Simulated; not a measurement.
# Straining ZnInGaO4 (R3m): density functionals against G0W0, part 4 of 4

Wanted: gap changes of ZnInGaO4 (R3m) under several strains (per length; ions relaxed at each).

A semilocal functional, HSE06 and G0W0, plane waves, PAW. Known limits of the many-body steps: not at the basis limit; d shell near the gap, gap tends to lie low; no spin-orbit coupling.

So far. Step 16 (Uniaxial along z -2.0 %: G0W0): The gap on the mesh goes from 1.21 eV to 2.73 eV, a correction of +1.52 eV, though a band edge has moved to another state. Step 17 (Uniaxial along z -2.0 %: HSE06): The gap stands +1.70 eV against PBE, and the valence top moves to (0.500, 0.500, 0.500).

### Step 19. Biaxial in xy -4.0 %: PBE

Level of this step: DFT, PBE, plane waves, PAW; PAW set soft_1.

input.yaml

```yaml
crystal:
  lattice:
    - [1.6131137932, 0.9313316827, 8.713405462]
    - [-1.6131137932, 0.9313316827, 8.713405462]
    - [0.0, -1.8626633654, 8.713405462]
  atoms:
    - { symbol: Zn, position: [0.2199916822, 0.2199916822, 0.2199916822] }
    - { symbol: In, position: [0.0031379977, 0.0031379977, 0.0031379977] }
    - { symbol: Ga, position: [0.7872215451, 0.7872215451, 0.7872215451] }
    - { symbol: O, position: [0.2943472572, 0.2943472572, 0.2943472572] }
    - { symbol: O, position: [0.7119068961, 0.7119068961, 0.7119068961] }
    - { symbol: O, position: [0.1204615994, 0.1204615994, 0.1204615994] }
    - { symbol: O, position: [0.8629340225, 0.8629340225, 0.8629340225] }
kpoints:
  mp_grid: { grid: [8, 8, 8] }
  band_path:
    path:
      - [0.0, 0.0, 0.0]
      - [0.5, 0.5, 0.5]
      - [0.82506916, 0.17493084, 0.5]
      - [0.5, -0.17493084, 0.17493084]
      - [0.5, 0.0, 0.0]
      - [0.33746542, -0.33746542, 0.0]
      - [0.66253458, 0.0, 0.33746542]
      - [0.5, 0.0, 0.5]
    npoints: 1
hamiltonian:
  xc: pbe
  pseudopotentials: { kind: paw, paw: { folder: soft_1 } }
scf:
  occupations: { method: fermi_dirac, width: 0.02 }
  n_extra_bands: 6
output:
  eigenvalues: true
  forces: true
  stress: true
  write_density: true
  write_potential: true
  elf: true
  volumetric_format: npy
```

On the command line:

```sh
$ dft run input.yaml --threads 2 --pin off --max-ram 92160MiB --backend cuda --events-out ev --progress --plain --runs-dir out --devices 1 --max-vram 13GiB
```

Numbers of over 12 decimals in the logs are rounded to 6 here.

The log of the run:

```text
[...]
GPUs: using 1 of 1 available (devices: 1).
[...]
GPU FFT provider: cuFFT
GPU libraries: cuBLAS 13.8.2, cuFFT 12.4.0, cuSOLVER 12.3.4
Crystal: 7 atoms, lattice volume = 78.543 Å³
Basis set: ecut = 420 eV, 1541 PW (Γ), FFT grids on a1−a2, a2, −a2+a3, exchange–correlation on 48×120×48 points (8 copies of the dense FFT grid, shifted against one another)
[...]
k-point 0: bands = [... 27 lower, 8.3331, 8.5296, 9.1884, 9.1884, 10.5301, 13.6491, 14.2266, 15.1317, ... 2 higher]
  k-point 1: bands = [... 27 lower, 8.3168, 8.3921, 8.8306, 9.0572, 11.5250, 13.9209, 14.5855, 15.7675, ... 2 higher]
  k-point 2: bands = [... 27 lower, 8.2295, 8.2589, 8.4551, 8.7643, 13.1601, 14.4668, 15.2087, 16.9901, ... 2 higher]
  k-point 64: bands = [... 27 lower, 8.3155, 8.3155, 9.1851, 9.1851, 11.8799, 12.1535, 14.5819, 15.3690, ... 2 higher]
[key lines of the parts left out:]
SCF converged after 10 iterations
Free energy (F): -14970.865862 eV
Fermi energy:    9.886159 eV
P = ⅓ Tr σ = 14.5498 GPa (145.498 kbar)
```

Wall time 13 s (1 × NVIDIA H100 80GB HBM3 (shared by 6 runs) with 2 threads of AMD EPYC 7R13 (Zen 3), shared host); peak memory 0.99 GiB.

This step gave:

```yaml
pressure: 14.55 GPa
gap: 1.342 eV
valence_top_at: Γ
conduction_bottom_at: Γ
least_direct_gap: 1.342 eV
```

The gap is direct, at Γ. The pressure of 15 GPa says that this functional would expand the cell; it is kept.

### Step 20. Biaxial in xy -4.0 %: G0W0

This step: G0W0 on PBE, plane waves, PAW; PAW set soft_1.

input.yaml, the sections that differ from step 19:

```yaml
kpoints:
  mp_grid: { grid: [6, 6, 6] }
scf:
  occupations: { method: fixed }
gw:
  n_empty_bands: 320
  ecut_chi: 140
  qp_bands: [v2, c2]
  qp_kpoints: band_edges
  screening: { model: contour_deformation }
# crystal, hamiltonian: as in step 19
# output: removed
```

The log of the run:

```text
GPUs: using 1 of 1 available (devices: 1).
[...]
GPU FFT provider: cuFFT
GPU libraries: cuBLAS 13.8.2, cuFFT 12.4.0, cuSOLVER 12.3.4
Crystal: 7 atoms, lattice volume = 78.543 Å³
Basis set: ecut = 420 eV, 1541 PW (Γ)
Bands: 38, of which v1, the nominal top of the filled ones, is band 31 counted from 1 (30 counted from 0)
Symmetry: 6 space group operations
[...]
k-points: 32 of 216 (time reversal used)
[...]
24    33     17.1470   -12.5805    -5.1876   -19.0602  0.7811    18.5212    18.4391  root ?
[...]
31    30      9.1862   -34.4866     5.4908   -27.8572  0.7574     8.0061     8.0476  root
    31    31      9.1862   -34.4866     5.4908   -27.8572  0.7574     8.0061     8.0476  root
    31    32     11.8802   -14.2914    -3.0069   -17.9477  0.8028    12.5367    12.5295  root
    31    33     12.1539   -13.2624    -3.1962   -17.1546  0.8037    12.8589    12.8499  root
[key lines of the parts left out:]
SCF converged after 12 iterations
Free energy (F): -14970.864912 eV
Fermi energy:    9.189567 eV
```

The job ended after 2.2 min (1 × NVIDIA H100 80GB HBM3 (shared by 6 runs) with 2 threads; peak memory 2.1 GiB; 3.6 min of CPU time).

Numbers from this step:

```
bands summed                                 : 351
RPA ε∞ on this mesh (eigenvalues)            : 4.292, 4.405, 4.405
plane waves in the screening matrix          : 293
G0W0 gap on the mesh                         : 3.036 eV
k of the valence top                         : 0, 0, 0
k of the conduction bottom                   : 0, 0, 0
starting gap on the mesh                     : 1.341 eV
least direct G0W0 gap on the computed points : 3.036 eV
```

The gap on the mesh goes from 1.34 eV to 3.04 eV, a correction of +1.69 eV. Between the two edge states, bare exchange in place of the xc potential would open the gap by 10.55 eV, and correlation takes back 8.86 eV.

### Step 21. Biaxial in xy -4.0 %: HSE06

This step: DFT, HSE06, plane waves, PAW; PAW set soft_1.

input.yaml: that of step 20 with these lines changed.

```diff
@@ -14,5 +14,16 @@
 kpoints:
-  mp_grid: { grid: [6, 6, 6] }
+  mp_grid: { grid: [4, 4, 4] }
+  band_path:
+    path:
+      - [0.0, 0.0, 0.0]
+      - [0.5, 0.5, 0.5]
+      - [0.82506916, 0.17493084, 0.5]
+      - [0.5, -0.17493084, 0.17493084]
+      - [0.5, 0.0, 0.0]
+      - [0.33746542, -0.33746542, 0.0]
+      - [0.66253458, 0.0, 0.33746542]
+      - [0.5, 0.0, 0.5]
+    npoints: 1
 hamiltonian:
-  xc: pbe
+  xc: hse06
   pseudopotentials: { kind: paw, paw: { folder: soft_1 } }
@@ -20,7 +31,8 @@
   occupations: { method: fixed }
-gw:
-  n_empty_bands: 320
-  ecut_chi: 140
-  qp_bands: [v2, c2]
-  qp_kpoints: band_edges
-  screening: { model: contour_deformation }
+  n_extra_bands: 6
+output:
+  eigenvalues: true
+  write_density: true
+  write_potential: true
+  elf: true
+  volumetric_format: npy
```

The log of the run:

```text
[...]
GPUs: using 1 of 1 available (devices: 1).
[...]
GPU FFT provider: cuFFT
GPU libraries: cuBLAS 13.8.2, cuFFT 12.4.0, cuSOLVER 12.3.4
Crystal: 7 atoms, lattice volume = 78.543 Å³
Basis set: ecut = 420 eV, 1541 PW (Γ), FFT grids on a1−a2, a2, −a2+a3
Bands: 37, of which v1, the nominal top of the filled ones, is band 31 counted from 1 (30 counted from 0)
Symmetry: 6 space group operations
[...]
k-points: 13 of 64 (time reversal used)
[...]
Fermi energy:    7.868353 eV
[...]
--- Band table (eV; the first three rows and the last of 13) ---
  k-point 0: bands = [... 27 lower, 7.1224, 7.2877, 7.8684, 7.8684, 10.9591, 14.1910, 14.8504, 15.6507, ... 2 higher]
  k-point 1: bands = [... 27 lower, 6.9032, 7.0276, 7.1686, 7.4540, 13.6774, 15.0891, 15.8682, 17.6570, ... 2 higher]
  k-point 2: bands = [... 27 lower, 6.5282, 6.6230, 7.3141, 7.3230, 15.1586, 16.0395, 16.4745, 17.1245, ... 2 higher]
  k-point 12: bands = [... 27 lower, 7.0993, 7.0993, 7.8673, 7.8673, 12.2258, 12.5684, 15.2745, 15.8942, ... 2 higher]
[key lines of the parts left out:]
Free energy (F): -14974.866092 eV
```

Wall time 41 s (1 × NVIDIA H100 80GB HBM3 (shared by 6 runs) with 2 threads); peak memory 1.6 GiB; 57 s of CPU time.

Numbers from this step:

```yaml
gap: 3.091 eV
valence_top_at: Γ
conduction_bottom_at: Γ
least_direct_gap: 3.091 eV
```

The gap stands +1.75 eV against PBE.

### Step 22. Uniaxial along x +4.0 %: relaxing the ions

This step: DFT, PBE, plane waves, PAW; PAW set soft_1.

The cell differs from the one that the last finished run ended in (a 8.910 → 8.940 Å, b 8.910 → 8.940 Å, α 20.9 → 21.9°, β 20.9 → 21.9°, γ 20.9 → 22.5°; other edges change by under 0.2 %).

input.yaml

```yaml
crystal:
  lattice:
    - [1.7475399426, 0.9701371695, 8.713405462]
    - [-1.7475399426, 0.9701371695, 8.713405462]
    - [0.0, -1.940274339, 8.713405462]
  atoms:
    - { symbol: Zn, position: [0.2188018502, 0.2188018502, 0.2188018502] }
    - { symbol: In, position: [0.0030929335, 0.0030929335, 0.0030929335] }
    - { symbol: Ga, position: [0.7870449713, 0.7870449713, 0.7870449713] }
    - { symbol: O, position: [0.2953097313, 0.2953097313, 0.2953097313] }
    - { symbol: O, position: [0.7112110549, 0.7112110549, 0.7112110549] }
    - { symbol: O, position: [0.1210330789, 0.1210330789, 0.1210330789] }
    - { symbol: O, position: [0.8635073801, 0.8635073801, 0.8635073801] }
kpoints:
  mp_grid: { grid: [8, 8, 8] }
hamiltonian:
  xc: pbe
  pseudopotentials: { kind: paw, paw: { folder: soft_1 } }
scf:
  occupations: { method: fermi_dirac, width: 0.02 }
relax:
  f_tol: 0.01
```

The log of the run:

```text
[...]
GPUs: using 1 of 1 available (devices: 1).
[...]
GPU FFT provider: cuFFT
GPU libraries: cuBLAS 13.8.2, cuFFT 12.4.0, cuSOLVER 12.3.4
Crystal: 7 atoms, lattice volume = 88.634 Å³
Basis set: ecut = 420 eV, 1727 PW (Γ), FFT grids on a1−a3, a2−a3, a3, exchange–correlation on 48×48×120 points (8 copies of the dense FFT grid, shifted against one another)
[...]
F+E_penalty+E_count = -14971.07311462 eV   max|allowed force component| = 1.550e-3 eV/Å
  atoms:
    - { symbol: Zn, position: [0.218754, 0.218754, 0.216847] }
    - { symbol: In, position: [0.00205723, 0.00205723, 0.00531897] }
    - { symbol: Ga, position: [0.789037, 0.789037, 0.783059] }
    - { symbol: O, position: [0.295532, 0.295532, 0.296034] }
    - { symbol: O, position: [0.708429, 0.708429, 0.716213] }
    - { symbol: O, position: [0.127526, 0.127526, 0.109127] }
    - { symbol: O, position: [0.858667, 0.858667, 0.873402] }
[key lines of the parts left out:]
SCF converged after 4 iterations
Free energy (F): -14971.073115 eV
Fermi energy:    7.691447 eV
```

Wall time 29 s (1 × NVIDIA H100 80GB HBM3 (shared by 6 runs) with 2 threads); peak memory 1 GiB.

Step by step:

| step | energy less that of the first step (eV) | largest force component (eV/Å) |
| --- | --- | --- |
| 1 | 0.0000 | 0.3661 |
| 2 | -0.0101 | 0.1507 |
| 3 | -0.0128 | 0.0964 |
| 4 | -0.0140 | 0.0499 |
| 5 | -0.0142 | 0.0175 |
| 6 | -0.0143 | 0.0015 |

The run keeps the 2 symmetry operations that it works with, so distortions that break them were not tested.

The atoms that moved most (Å):

| atom | dx | dy | dz | length |
| --- | --- | --- | --- | --- |
| O6 | 0.000 | 0.036 | 0.009 | 0.037 |
| O7 | 0.000 | -0.029 | 0.002 | 0.029 |
| Zn1 | 0.000 | 0.004 | -0.018 | 0.018 |
| O5 | 0.000 | -0.015 | -0.005 | 0.016 |
| Ga3 | 0.000 | 0.012 | 0.000 | 0.012 |
| O4 | 0.000 | -0.001 | 0.010 | 0.010 |
| In2 | 0.000 | -0.006 | 0.001 | 0.006 |

### Step 23. Uniaxial along x +4.0 %: PBE

input.yaml

```yaml
crystal:
  lattice:
    - [1.7475399426, 0.9701371695, 8.713405462]
    - [-1.7475399426, 0.9701371695, 8.713405462]
    - [0.0, -1.940274339, 8.713405462]
  atoms:
    - { symbol: Zn, position: [0.2187537394, 0.2187537394, 0.216846961] }
    - { symbol: In, position: [0.002057234, 0.002057234, 0.005318967] }
    - { symbol: Ga, position: [0.7890368354, 0.7890368354, 0.7830586409] }
    - { symbol: O, position: [0.2955316901, 0.2955316901, 0.2960336636] }
    - { symbol: O, position: [0.7084287896, 0.7084287896, 0.7162131695] }
    - { symbol: O, position: [0.1275255872, 0.1275255872, 0.1091271393] }
    - { symbol: O, position: [0.8586671245, 0.8586671245, 0.8734024589] }
kpoints:
  mp_grid: { grid: [8, 8, 8] }
  band_path:
    path:
      - [0.0, 0.0, 0.0]
      - [0.5, 0.5, 0.5]
      - [0.82506916, 0.17493084, 0.5]
      - [0.5, -0.17493084, 0.17493084]
      - [0.5, 0.0, 0.0]
      - [0.33746542, -0.33746542, 0.0]
      - [0.66253458, 0.0, 0.33746542]
      - [0.5, 0.0, 0.5]
    npoints: 1
hamiltonian:
  xc: pbe
  pseudopotentials: { kind: paw, paw: { folder: soft_1 } }
scf:
  occupations: { method: fermi_dirac, width: 0.02 }
  n_extra_bands: 6
output:
  eigenvalues: true
  forces: true
  stress: true
```

The log of the run:

```text
[...]
GPUs: using 1 of 1 available (devices: 1).
[...]
GPU FFT provider: cuFFT
GPU libraries: cuBLAS 13.8.2, cuFFT 12.4.0, cuSOLVER 12.3.4
Crystal: 7 atoms, lattice volume = 88.634 Å³
Basis set: ecut = 420 eV, 1727 PW (Γ), FFT grids on a1−a3, a2−a3, a3, exchange–correlation on 48×48×120 points (8 copies of the dense FFT grid, shifted against one another)
[...]
k-point 0: bands = [... 27 lower, 6.5341, 6.7644, 7.1059, 7.2023, 8.1395, 11.2885, 11.9381, 12.8979, ... 2 higher]
  k-point 1: bands = [... 27 lower, 6.4855, 6.6195, 6.9643, 6.9945, 9.1620, 11.5035, 12.2523, 13.3873, ... 2 higher]
  k-point 2: bands = [... 27 lower, 6.4418, 6.4519, 6.7750, 6.8699, 10.6935, 11.9650, 12.8339, 14.2908, ... 2 higher]
  k-point 149: bands = [... 27 lower, 6.4178, 6.5121, 7.1063, 7.1996, 9.5424, 9.9456, 12.1809, 13.1876, ... 2 higher]
[key lines of the parts left out:]
SCF converged after 10 iterations
Free energy (F): -14971.073115 eV
Fermi energy:    7.691518 eV
P = ⅓ Tr σ = -6.0375 GPa (-60.375 kbar)
```

The job ended after 12 s (1 × NVIDIA H100 80GB HBM3 (shared by 6 runs) with 2 threads; peak memory 1 GiB).

Numbers from this step:

| Quantity | Value |
| --- | --- |
| pressure | -6.038 GPa |
| gap | 0.9373 eV |
| valence top at | Γ |
| conduction bottom at | Γ |
| least direct gap | 0.9373 eV |

The gap is direct, at Γ. The pressure of -6 GPa says that this functional would shrink the cell; it is kept.

### Step 24. Uniaxial along x +4.0 %: G0W0

This step: G0W0 on PBE, plane waves, PAW; PAW set soft_1.

input.yaml, the sections that differ from step 23:

```yaml
kpoints:
  mp_grid: { grid: [6, 6, 6] }
scf:
  occupations: { method: fixed }
gw:
  n_empty_bands: 320
  ecut_chi: 140
  qp_bands: [v2, c2]
  qp_kpoints: band_edges
  screening: { model: contour_deformation }
# crystal, hamiltonian: as in step 23
# output: removed
```

The log of the run:

```text
GPUs: using 1 of 1 available (devices: 1).
[...]
GPU FFT provider: cuFFT
GPU libraries: cuBLAS 13.8.2, cuFFT 12.4.0, cuSOLVER 12.3.4
Crystal: 7 atoms, lattice volume = 88.634 Å³
Basis set: ecut = 420 eV, 1727 PW (Γ)
Bands: 38, of which v1, the nominal top of the filled ones, is band 31 counted from 1 (30 counted from 0)
Symmetry: 2 space group operations
[...]
k-points: 68 of 216 (time reversal used)
[...]
66    33     10.7838   -13.2927    -3.3404   -17.3301  0.7721    11.5044    11.4807  root
    67    30      7.1077   -32.4875     5.3710   -26.2319  0.7283     6.1495     6.2231  root ?
    67    31      7.2011   -32.5420     5.4134   -26.2445  0.7281     6.2438     6.3170  root ?
    67    32      9.5427   -14.7437    -2.6237   -17.8909  0.7740    10.0764    10.0661  root
    67    33      9.9460   -13.7521    -2.8563   -17.1868  0.7725    10.5410    10.5244  root
[key lines of the parts left out:]
SCF converged after 12 iterations
Free energy (F): -14971.072026 eV
Fermi energy:    7.203758 eV
```

Elapsed: 8.6 min, on 1 × NVIDIA H100 80GB HBM3 (shared by 6 runs) with 2 threads; peak memory 3.6 GiB; 15 min of CPU time.

Numbers from this step:

* bands summed: 351
* RPA ε∞ on this mesh (eigenvalues): 4.879, 5.152, 5.166
* plane waves in the screening matrix: 339
* G0W0 gap on the mesh: 2.195 eV
* k of the valence top: 0, -0.5, 0.1667
* k of the conduction bottom: 0, 0, 0
* starting gap on the mesh: 0.9361 eV
* least direct G0W0 gap on the computed points: 2.243 eV

The gap on the mesh goes from 0.94 eV to 2.20 eV, a correction of +1.26 eV, though a band edge has moved to another state.

### Step 25. Uniaxial along x +4.0 %: HSE06

This step: DFT, HSE06, plane waves, PAW; PAW set soft_1.

input.yaml: that of step 24 with these lines changed.

```diff
@@ -14,5 +14,16 @@
 kpoints:
-  mp_grid: { grid: [6, 6, 6] }
+  mp_grid: { grid: [4, 4, 4] }
+  band_path:
+    path:
+      - [0.0, 0.0, 0.0]
+      - [0.5, 0.5, 0.5]
+      - [0.82506916, 0.17493084, 0.5]
+      - [0.5, -0.17493084, 0.17493084]
+      - [0.5, 0.0, 0.0]
+      - [0.33746542, -0.33746542, 0.0]
+      - [0.66253458, 0.0, 0.33746542]
+      - [0.5, 0.0, 0.5]
+    npoints: 1
 hamiltonian:
-  xc: pbe
+  xc: hse06
   pseudopotentials: { kind: paw, paw: { folder: soft_1 } }
@@ -20,7 +31,4 @@
   occupations: { method: fixed }
-gw:
-  n_empty_bands: 320
-  ecut_chi: 140
-  qp_bands: [v2, c2]
-  qp_kpoints: band_edges
-  screening: { model: contour_deformation }
+  n_extra_bands: 6
+output:
+  eigenvalues: true
```

The log of the run:

```text
[...]
GPUs: using 1 of 1 available (devices: 1).
[...]
GPU FFT provider: cuFFT
GPU libraries: cuBLAS 13.8.2, cuFFT 12.4.0, cuSOLVER 12.3.4
Crystal: 7 atoms, lattice volume = 88.634 Å³
Basis set: ecut = 420 eV, 1727 PW (Γ), FFT grids on a1−a3, a2−a3, a3
Bands: 37, of which v1, the nominal top of the filled ones, is band 31 counted from 1 (30 counted from 0)
Symmetry: 2 space group operations
[...]
k-points: 24 of 64 (time reversal used)
[...]
Fermi energy:    5.955435 eV
[...]
--- Band table (eV; the first three rows and the last of 24) ---
  k-point 0: bands = [... 27 lower, 5.3893, 5.6235, 5.8644, 5.9554, 8.5241, 11.7887, 12.5520, 13.3816, ... 2 higher]
  k-point 1: bands = [... 27 lower, 5.2583, 5.2611, 5.5822, 5.6350, 11.1574, 12.5585, 13.4819, 14.9138, ... 2 higher]
  k-point 2: bands = [... 27 lower, 4.8506, 5.1040, 5.5461, 5.7732, 12.6321, 13.3247, 14.1065, 14.7654, ... 2 higher]
  k-point 23: bands = [... 27 lower, 5.2584, 5.3602, 5.8692, 5.9548, 9.8200, 10.2969, 12.8603, 13.6844, ... 2 higher]
[key lines of the parts left out:]
Free energy (F): -14974.654398 eV
```

The job ended after 35 s (1 × NVIDIA H100 80GB HBM3 (shared by 6 runs) with 2 threads; peak memory 1.5 GiB; 45 s of CPU time).

Numbers from this step:

```yaml
gap: 2.569 eV
valence_top_at: Γ
conduction_bottom_at: Γ
least_direct_gap: 2.569 eV
```

The gap stands +1.63 eV against PBE.

### Step 26. Gaps under strain

Gaps in eV; G0W0 is the start's gap plus the shift on one mesh and one count of bands for all cells.

| strain | PBE | G0W0@PBE | HSE06 | change, PBE | change, G0W0@PBE | change, HSE06 |
| --- | --- | --- | --- | --- | --- | --- |
| unstrained | 1.10 | 2.56 | 2.77 | - | - | - |
| hydrostatic +3.0 % | 0.78 | 1.86 | 2.34 | −0.322 | −0.695 | −0.430 |
| hydrostatic -4.0 % | 1.58 | 3.41 | 3.39 | +0.482 | +0.857 | +0.614 |
| uniaxial along z -2.0 % | 1.21 | 2.73 | 2.91 | +0.111 | +0.169 | +0.140 |
| biaxial in xy -4.0 % | 1.34 | 3.04 | 3.09 | +0.242 | +0.479 | +0.318 |
| uniaxial along x +4.0 % | 0.94 | 2.20 | 2.57 | −0.163 | −0.361 | −0.204 |

### Step 27. Results

```json
{"unstrained": "PBE 1.10, G0W0@PBE 2.56, HSE06 2.77 eV", "hydrostatic +3.0 %": "PBE 0.78, G0W0@PBE 1.86, HSE06 2.34 eV", "hydrostatic -4.0 %": "PBE 1.58, G0W0@PBE 3.41, HSE06 3.39 eV", "uniaxial along z -2.0 %": "PBE 1.21, G0W0@PBE 2.73, HSE06 2.91 eV", "biaxial in xy -4.0 %": "PBE 1.34, G0W0@PBE 3.04, HSE06 3.09 eV", "uniaxial along x +4.0 %": "PBE 0.94, G0W0@PBE 2.20, HSE06 2.57 eV"}
```

What this shows: Hydrostatic +3.0 %: the G0W0@PBE gap changes by −0.69 eV. Hydrostatic -4.0 %: the G0W0@PBE gap changes by +0.86 eV. Uniaxial along z -2.0 %: the G0W0@PBE gap changes by +0.17 eV. Biaxial in xy -4.0 %: the G0W0@PBE gap changes by +0.48 eV. The slope for hydrostatic strain is −0.222 eV for each per cent, between hydrostatic -4.0 % and hydrostatic +3.0 %. The slope for uniaxial z strain is −0.085 eV for each per cent, between uniaxial along z -2.0 % and unstrained. The slope for biaxial xy strain is −0.120 eV for each per cent, between biaxial in xy -4.0 % and unstrained. The slope for uniaxial x strain is −0.090 eV for each per cent, between unstrained and uniaxial along x +4.0 %. PBE misses the unstrained G0W0@PBE gap by −1.46 eV but its changes by 0.375 eV at most. HSE06 misses the unstrained G0W0@PBE gap by +0.22 eV but its changes by 0.265 eV at most. Levels are read on the mesh, at the zone's corners and at the band edges found on the unstrained path, so a valley that moves off them is missed. The count of screening plane waves jumps between cells, which leaves noise of a few hundredths of an eV in G0W0. A d shell, filled or nearly so, lies near the gap. One-shot GW converges very slowly in bands there, not always from below, and on a semilocal start the gap tends to come out low; starts rich in exact exchange can overshoot instead. The many-body steps are scalar-relativistic: spin-orbit coupling is not in them.

[Paths, hosts, dates, memory and timing lines, banners, echoed tables and standing remarks are left out of the program output.]

[Logs are printed without paths, hosts, clocks, repeated set-up lines and the standing remarks that a program may print on its own settings, such as how far it seeks lower states.]

[Runs of the session that timed out or met a known fault of the program may be left out.]

[Cells called generated may have been cut or substituted from an entry of the Crystallography Open Database or the Materials Project.]

[Hosts, paths, dates, database ids (printed as entryN), source tags and the programs' standing remarks are cut or masked in the printed files.]
